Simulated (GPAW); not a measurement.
# KCl (Pm-3m): G0W0 on several meshes in GPAW

How does the mesh move the gap of KCl (Pm-3m)?

Program: GPAW 26.7.0. Level of theory: LDA and many-body steps on it, plane waves. Results are calculated unless marked as measured.

**1. Starting point**

It takes space group Pm-3m (No. 221, cubic). The conventional cell has a = 3.839 Å, b = 3.839 Å, c = 3.839 Å, α = 90.00°, β = 90.00°, γ = 90.00°. Nearest to K lie 8 Cl at 3.32 Å. Nearest to Cl lie 8 K at 3.32 Å. Farther neighbours and most contacts between anions are not listed.

Structure file:

```
K Cl
1.0
     3.83920    0.00000    0.00000
     0.00000    3.83920    0.00000
     0.00000    0.00000    3.83920
K Cl
1 1
Direct
  0.00000 0.00000 0.00000
  0.50000 0.50000 0.50000
```

The cell and positions are those that the Materials Project relaxed with its own functionals (PBE, PBE+U or r2SCAN), kept fixed. This is not the form that KCl usually takes at ambient conditions.

**2. Empty states on the mesh, 4×4×4 mesh, 373 bands**

This step: GPAW 26.7.0; DFT, LDA, plane waves, PAW.

The sums over transitions need many empty states on a uniform mesh; this step solves for them.

run.py

```python
import json
import numpy as np
from gpaw.mpi import world
from gpaw import GPAW

calc = GPAW('gs.gpw').fixed_density(kpts={'size': (4, 4, 4), 'gamma': True},
    parallel={'domain': 1, 'band': 1},
    txt='nscf.txt')
calc.diagonalize_full_hamiltonian(nbands=373)
calc.write('full.gpw', mode='all')
res = {}
kpts = calc.get_ibz_k_points()
res['kpts'] = kpts
res['eigenvalues'] = [calc.get_eigenvalues(kpt=k) for k in range(len(kpts))]
res['n_electrons'] = calc.get_number_of_electrons()

if world.rank == 0:
    with open('result.json', 'w') as f:
        json.dump(res, f, default=lambda x: x.tolist())
```

Started as:

```sh
mpirun -n 4 gpaw python run.py
```

Numbers of over 12 decimals in the logs are rounded to 6 here.

The program printed:

```text
Diagonalizing LCAO Hamiltonian
Converting LCAO to pw mode
convergence criteria:
- Maximum integral of absolute [eigenst]ate change: 4e-08 eV^2 / valence electron
maximum number of iterations: 100

SCF iterations
|iter     |     time |      energy | eigst |  dens |
|iter:   1|  |             | +1.56 |       |
|iter:   2|  |             | +0.68 |       |
|iter:   3|  |             | -0.01 |       |
[...]
|iter:  12|  |             | -6.64 |       |
|iter:  13|  |             | -7.26 |       |
|iter:  14|  |             | -7.54c|       |
SCF steps: 14
  __  _  _
 | _ |_)|_||  |
 |__||  | ||/\| - 26.7.0

Input parameters:
  mode=PW(ecut=450.000000),
  convergence={'density': 1e-06, 'bands': -3},
  gpts=array([20, 20, 20]),
  kpts=MonkhorstPack(size=(4, 4, 4), gamma=True),
  maxiter=100,
  nbands=15,
  occupations=Occupations(name='fermi-dirac', width=0.001, fixmagmom=False),
  parallel={'domain': 1, 'band': 1},
  xc=XC(name='LDA')
Matrix size: 1245x1245
# Writing to full.gpw (mode='all')
  [... matrices ...]

timing:  # [seconds]
  Total: 7.166  # ━━━━━━━━━━━━━━━━━━━━━━━━━━━━━━━━━━━━━━━━━━━━━━━━━━━━━━━━━━━
```

It took 11 s on 4 MPI ranks of Arm Neoverse V1, shared host; peak memory 1.1 GiB; 45 s of CPU time.

This step gave:

- gap: 4.368 eV
- k of the valence top: 0.5, 0.5, 0
- k of the conduction bottom: 0, 0, 0
- least direct gap: 4.581 eV
- k points computed: 10
- lowest point of the top converged band, above the valence top: 192.6978 eV

On this mesh the gap is 4.368 eV.

**3. 4×4×4**

Now the one-shot GW correction: screening in the RPA, then the self-energy of the levels asked for.

This step: G0W0 on LDA, plane waves, PAW.

run.py

```python
import json
import numpy as np
from gpaw.mpi import world
from gpaw.response.g0w0 import G0W0

gw = G0W0('full.gpw',
    filename='gw',
    kpts=[0, 7],
    bands=(6, 10),
    ecut=60,
    nbands=59,
    integrate_gamma='WS',
    ppa=True)
gw.calculate()
res = {mode: {k: v for k, v in r.items() if k != 'sigma_eskwn'}
       for mode, r in gw.all_results.items()}

if world.rank == 0:
    with open('result.json', 'w') as f:
        json.dump(res, f, default=lambda x: x.tolist())
```

Started as:

```sh
mpirun -n 4 gpaw python run.py
```

The program printed:

```text
Using integrator: PointIntegrator
FrequencyGridDescriptor(from 0.000+0.000j to 0.000+27.211j eV, 2 points)
Nonperiodic BCs:  [False False False]
Using integrator: PointIntegrator
FrequencyGridDescriptor(from 0.000+0.000j to 0.000+27.211j eV, 2 points)
Nonperiodic BCs:  [False False False]
  ___  _ _ _
 |   || | | |
 | | || | | |
 |__ ||_____|
 |___|

BZ k-points: Symmetries present (total): 48

  [... matrices ...]
64 k-points: 4 x 4 x 4 Monkhorst-Pack grid + [1/8,1/8,1/8]
10 k-points in the irreducible part of the Brillouin zone
       k-points in crystal coordinates                weights
   0:     0.00000000    0.00000000    0.00000000          1/64
   1:     0.25000000    0.00000000    0.00000000          6/64
   2:     0.25000000    0.25000000    0.00000000         12/64
   3:     0.25000000    0.25000000    0.25000000          8/64
   4:     0.50000000    0.00000000    0.00000000          3/64
   5:     0.50000000    0.25000000    0.00000000         12/64
   6:     0.50000000    0.25000000    0.25000000         12/64
   7:     0.50000000    0.50000000    0.00000000          3/64
   8:     0.50000000    0.50000000    0.25000000          6/64
   9:     0.50000000    0.50000000    0.50000000          1/64

Distributing spins, k-points and bands (1 x 2 x 4) over 4 processes
Number of blocks: 1

Quasi particle states:
k-points (IBZ indices): [0, 7]
Band range: (6, 10)
  [... matrices ...]
Computational parameters:
Plane wave cut-off: 60 eV
Number of bands: 59
Coulomb cutoff: None
Broadening: 0.1 eV

fxc modes: GW
Kernel: RPA
Using Godby-Needs plasmon-pole approximation:
  Fitting energy: i*E0, E0 = 1.000 Hartree
Summing all q:

Calculating screened Coulomb potential
No Coulomb truncation
FrequencyGridDescriptor(from 0.000+0.000j to 0.000+27.211j eV, 2 points)
Removing empty qpoint cache files...

Calculating chi0 body with:
    Ground state adapter containing:
    Number of spins: 1
    Number of kpoints: 64
    Number of irreducible kpoints: 10
    Number of completely occupied states: 8
    Number of partially occupied states: 8
    Occupied states memory: 0.9765625 M / cpu

    Linear response parametrization:
    q_c: [0.0, 0.0, 0.0]
    Number of frequency points: 2
    Planewave cutoff: 60.0
    Number of bands: 59
    Number of planewaves: 57
    Broadening (eta): 1e-06
    comm.size: 4
    kncomm.size: 4
    blockcomm.size: 1

    Memory estimate of potentially large arrays:
        chi0_wGG: 0.099152 M / cpu
Integrating chi0 body.

Symmetries of q_c:
    Direct symmetries (Uq -> q): 48
    Indirect symmetries (TUq -> q): 0
In total 48 allowed symmetries.

  [... matrices ...]
10 groups of equivalent kpoints. 84.375% reduction.

Integral kind: response function
Integrating chi0 head and wings.

Symmetries of q_c:
    Direct symmetries (Uq -> q): 48
    Indirect symmetries (TUq -> q): 0
In total 48 allowed symmetries.

  [... matrices ...]
10 groups of equivalent kpoints. 84.375% reduction.

Integral kind: response function wings

Calculating chi0 body with:
    Ground state adapter containing:
    Number of spins: 1
    Number of kpoints: 64
    Number of irreducible kpoints: 10
    Number of completely occupied states: 8
    Number of partially occupied states: 8
    Occupied states memory: 0.9765625 M / cpu

    Linear response parametrization:
[... the further q-points ...]

Results:
f:      Occupation numbers
eps:     KS-eigenvalues [eV]
vxc:     KS vxc [eV]
exx:     Exact exchange [eV]
sigma:   Self-energies [eV]
dsigma:  Self-energy derivatives
Z:       Renormalization factors
qp:      QP-energies [eV]

k-point 0 (0): (0.000, 0.000, 0.000)                GW
band       f     eps     vxc     exx   sigma  dsigma       Z      qp
                                                                   GW
   6   1.000   0.358 -16.538 -20.711   2.503  -0.230   0.813  -1.000
   7   1.000   0.358 -16.538 -20.711   2.503  -0.230   0.813  -1.000
   8   0.000   4.939  -9.750  -5.182  -3.052  -0.151   0.869   6.255
   9   0.000   6.811  -9.279  -4.074  -3.003  -0.150   0.870   8.725

k-point 1 (7): (0.500, 0.500, 0.000)                GW
band       f     eps     vxc     exx   sigma  dsigma       Z      qp
                                                                   GW
   6   1.000  -0.667 -15.287 -19.790   2.596  -0.237   0.808  -2.208
   7   1.000   0.571 -16.798 -20.921   2.496  -0.229   0.813  -0.753
   8   0.000   6.379  -8.999  -4.063  -3.037  -0.149   0.871   8.032
   9   0.000   7.536 -10.411  -5.004  -3.073  -0.154   0.867   9.559
```

The job ended after 12 s (4 MPI ranks; peak memory 0.94 GiB; 46 s of CPU time).

Numbers from this step:

| Item | Value |
| --- | --- |
| G0W0 gap on the points computed | 7.008 eV |
| least direct G0W0 gap on the computed points | 7.255 eV |
| Z at the valence top | 0.8134 |
| Z at the conduction bottom | 0.8686 |
| starting gap on the mesh | 4.368 eV |
| k of the valence top | 0.5, 0.5, 0 |
| k of the conduction bottom | 0, 0, 0 |

The gap on the mesh goes from 4.37 eV to 7.01 eV, a correction of +2.64 eV.

**4. Empty states on the mesh, 6×6×6 mesh, 69 bands**

This step: DFT, LDA, plane waves, PAW.

run.py

```python
import json
import numpy as np
from gpaw.mpi import world
from gpaw import GPAW

calc = GPAW('gs.gpw').fixed_density(kpts={'size': (6, 6, 6), 'gamma': True},
    nbands=80,
    convergence={'bands': 69},
    txt='nscf.txt')
calc.write('full.gpw', mode='all')
res = {}
kpts = calc.get_ibz_k_points()
res['kpts'] = kpts
res['eigenvalues'] = [calc.get_eigenvalues(kpt=k) for k in range(len(kpts))]
res['n_electrons'] = calc.get_number_of_electrons()

if world.rank == 0:
    with open('result.json', 'w') as f:
        json.dump(res, f, default=lambda x: x.tolist())
```

Started as:

```sh
mpirun -n 4 gpaw python run.py
```

The program printed:

```text
Diagonalizing LCAO Hamiltonian
Converting LCAO to pw mode
convergence criteria:
- Maximum integral of absolute [eigenst]ate change: 4e-08 eV^2 / valence electron
maximum number of iterations: 100

SCF iterations
|iter     |     time |      energy | eigst |  dens |
|iter:   1|  |             | +4.06 |       |
|iter:   2|  |             | +2.83 |       |
|iter:   3|  |             | +1.62 |       |
[...]
|iter:  12|  |             | -6.50 |       |
|iter:  13|  |             | -7.26 |       |
|iter:  14|  |             | -7.67c|       |
SCF steps: 14
  __  _  _
 | _ |_)|_||  |
 |__||  | ||/\| - 26.7.0

Input parameters:
  mode=PW(ecut=450.000000),
  convergence={'bands': 69},
  gpts=array([20, 20, 20]),
  kpts=MonkhorstPack(size=(6, 6, 6), gamma=True),
  maxiter=100,
  nbands=80,
  occupations=Occupations(name='fermi-dirac', width=0.001, fixmagmom=False),
  parallel={},
  xc=XC(name='LDA')
# Writing to full.gpw (mode='all')
  [... matrices ...]

timing:  # [seconds]
  Total: 0.044  # ━━━━━━━━━━━━━━━━━━━━━━━━━━━━━━━━━━━━━━━━━━━━━━━━━━━━━━━━━━━
```

Elapsed: 13 s, on 4 MPI ranks; peak memory 0.65 GiB.

This step gave:

* gap: 4.368 eV
* k of the valence top: 0.5, 0.5, 0
* k of the conduction bottom: 0, 0, 0
* least direct gap: 4.581 eV
* k points computed: 20
* lowest point of the top converged band, above the valence top: 53.6496 eV

On this mesh the gap is 4.368 eV.

**5. 6×6×6**

This step: G0W0 on LDA, plane waves, PAW.

run.py

```python
import json
import numpy as np
from gpaw.mpi import world
from gpaw.response.g0w0 import G0W0

gw = G0W0('full.gpw',
    filename='gw',
    kpts=[0, 16],
    bands=(6, 10),
    ecut=60,
    nbands=59,
    integrate_gamma='WS',
    ppa=True)
gw.calculate()
res = {mode: {k: v for k, v in r.items() if k != 'sigma_eskwn'}
       for mode, r in gw.all_results.items()}

if world.rank == 0:
    with open('result.json', 'w') as f:
        json.dump(res, f, default=lambda x: x.tolist())
```

Started as:

```sh
mpirun -n 4 gpaw python run.py
```

The program printed:

```text
Using integrator: PointIntegrator
FrequencyGridDescriptor(from 0.000+0.000j to 0.000+27.211j eV, 2 points)
Nonperiodic BCs:  [False False False]
Using integrator: PointIntegrator
FrequencyGridDescriptor(from 0.000+0.000j to 0.000+27.211j eV, 2 points)
Nonperiodic BCs:  [False False False]
  ___  _ _ _
 |   || | | |
 | | || | | |
 |__ ||_____|
 |___|

BZ k-points: Symmetries present (total): 48

  [... matrices ...]
216 k-points: 6 x 6 x 6 Monkhorst-Pack grid + [1/12,1/12,1/12]
20 k-points in the irreducible part of the Brillouin zone
       k-points in crystal coordinates                weights
   0:     0.00000000    0.00000000    0.00000000          1/216
   1:     0.16666667    0.00000000    0.00000000          6/216
   2:     0.16666667    0.16666667    0.00000000         12/216
[...]
9:     0.33333333    0.33333333    0.33333333          8/216
          ...
  19:     0.50000000    0.50000000    0.50000000          1/216

Distributing spins, k-points and bands (1 x 2 x 4) over 4 processes
Number of blocks: 1

Quasi particle states:
k-points (IBZ indices): [0, 16]
Band range: (6, 10)
  [... matrices ...]
Computational parameters:
Plane wave cut-off: 60 eV
Number of bands: 59
Coulomb cutoff: None
Broadening: 0.1 eV

fxc modes: GW
Kernel: RPA
Using Godby-Needs plasmon-pole approximation:
  Fitting energy: i*E0, E0 = 1.000 Hartree
Summing all q:

Calculating screened Coulomb potential
No Coulomb truncation
FrequencyGridDescriptor(from 0.000+0.000j to 0.000+27.211j eV, 2 points)
Removing empty qpoint cache files...

Calculating chi0 body with:
    Ground state adapter containing:
    Number of spins: 1
    Number of kpoints: 216
    Number of irreducible kpoints: 20
    Number of completely occupied states: 8
[...]
q_c: [1.3877787807814457e-17, 1.3877787807814457e-17, 1.3877787807814457e-17]
    Number of frequency points: 2
    Planewave cutoff: 60.0
    Number of bands: 59
    Number of planewaves: 57
    Broadening (eta): 1e-06
    comm.size: 4
    kncomm.size: 4
    blockcomm.size: 1

    Memory estimate of potentially large arrays:
        chi0_wGG: 0.099152 M / cpu
Integrating chi0 body.

Symmetries of q_c:
    Direct symmetries (Uq -> q): 48
    Indirect symmetries (TUq -> q): 0
In total 48 allowed symmetries.

  [... matrices ...]
20 groups of equivalent kpoints. 90.740741% reduction.

Integral kind: response function
Integrating chi0 head and wings.

Symmetries of q_c:
    Direct symmetries (Uq -> q): 48
    Indirect symmetries (TUq -> q): 0
In total 48 allowed symmetries.

  [... matrices ...]
20 groups of equivalent kpoints. 90.740741% reduction.

Integral kind: response function wings

Calculating chi0 body with:
    Ground state adapter containing:
    Number of spins: 1
    Number of kpoints: 216
    Number of irreducible kpoints: 20
    Number of completely occupied states: 8
    Number of partially occupied states: 8
[... the further q-points ...]

Results:
f:      Occupation numbers
eps:     KS-eigenvalues [eV]
vxc:     KS vxc [eV]
exx:     Exact exchange [eV]
sigma:   Self-energies [eV]
dsigma:  Self-energy derivatives
Z:       Renormalization factors
qp:      QP-energies [eV]

k-point 0 (0): (0.000, 0.000, 0.000)                GW
band       f     eps     vxc     exx   sigma  dsigma       Z      qp
                                                                   GW
   6   1.000   0.358 -16.538 -20.695   2.501  -0.232   0.812  -0.986
   7   1.000   0.358 -16.538 -20.695   2.501  -0.232   0.812  -0.986
   8   0.000   4.939  -9.750  -5.205  -3.038  -0.151   0.869   6.248
[...]
k-point 1 (16): (0.500, 0.500, 0.000)                GW
band       f     eps     vxc     exx   sigma  dsigma       Z      qp
                                                                   GW
[...]
8   0.000   6.379  -8.999  -4.066  -3.034  -0.148   0.871   8.033
   9   0.000   7.536 -10.411  -5.011  -3.067  -0.154   0.867   9.558
```

Wall time 34 s (4 MPI ranks); peak memory 1.2 GiB; 2.3 min of CPU time.

This step gave:

```yaml
g0w0_gap_on_the_points_computed: 6.988 eV
least_direct_g0w0_gap_on_the_computed_points: 7.234 eV
z_at_the_valence_top: 0.8119
z_at_the_conduction_bottom: 0.8690
starting_gap_on_the_mesh: 4.368 eV
k_of_the_valence_top: 0.5, 0.5, 0
k_of_the_conduction_bottom: 0, 0, 0
```

Against G0W0 in GPAW (4×4×4 mesh, 59 bands, screening to 60 eV, Godby-Needs plasmon pole), the gap moves by −0.020 eV.

**6. Side by side**

Times are wall times on 4 MPI ranks of Arm Neoverse V1, shared host, good to a factor of about two.

| run | mesh | bands | screening cutoff (eV) | DFT gap (eV) | gap on the mesh (eV) | direct (eV) | time |
| --- | --- | --- | --- | --- | --- | --- | --- |
| 4×4×4 | 4×4×4 | 59 | 60 | 4.368 | 7.008 | 7.255 | 12 s |
| 6×6×6 | 6×6×6 | 59 | 60 | 4.368 | 6.988 | 7.234 | 34 s |

**7. Outcome**

- 4×4×4: 7.008 eV
- 6×6×6: 6.988 eV
- known limits: not at the basis limit; coarse k mesh

6×6×6: −0.020 eV against 4×4×4. Bands and cutoff are finite, so the gap is not at the basis limit. The miss can reach some tenths of an eV and take either sign; the mesh is an error of its own. These stock PAW sets were not made for GW. In the G0W0 runs levels were corrected at 2 k points alone, so a gap called «on the mesh» is the least over those, and an edge elsewhere would be missed. The 4×4×4 mesh is coarse for this cell, which bears on the long-range parts of exchange and screening.

[Paths, hosts, dates, memory and timing lines, banners, echoed tables and standing remarks are left out of the program output.]

[Logs are printed without paths, hosts, clocks, repeated set-up lines and the standing remarks that a program may print on its own settings, such as how far it seeks lower states.]

[Runs of the session that timed out or met a known fault of the program may be left out.]

[Hosts, paths, dates, database ids (printed as entryN), source tags and the programs' standing remarks are cut or masked in the printed files.]
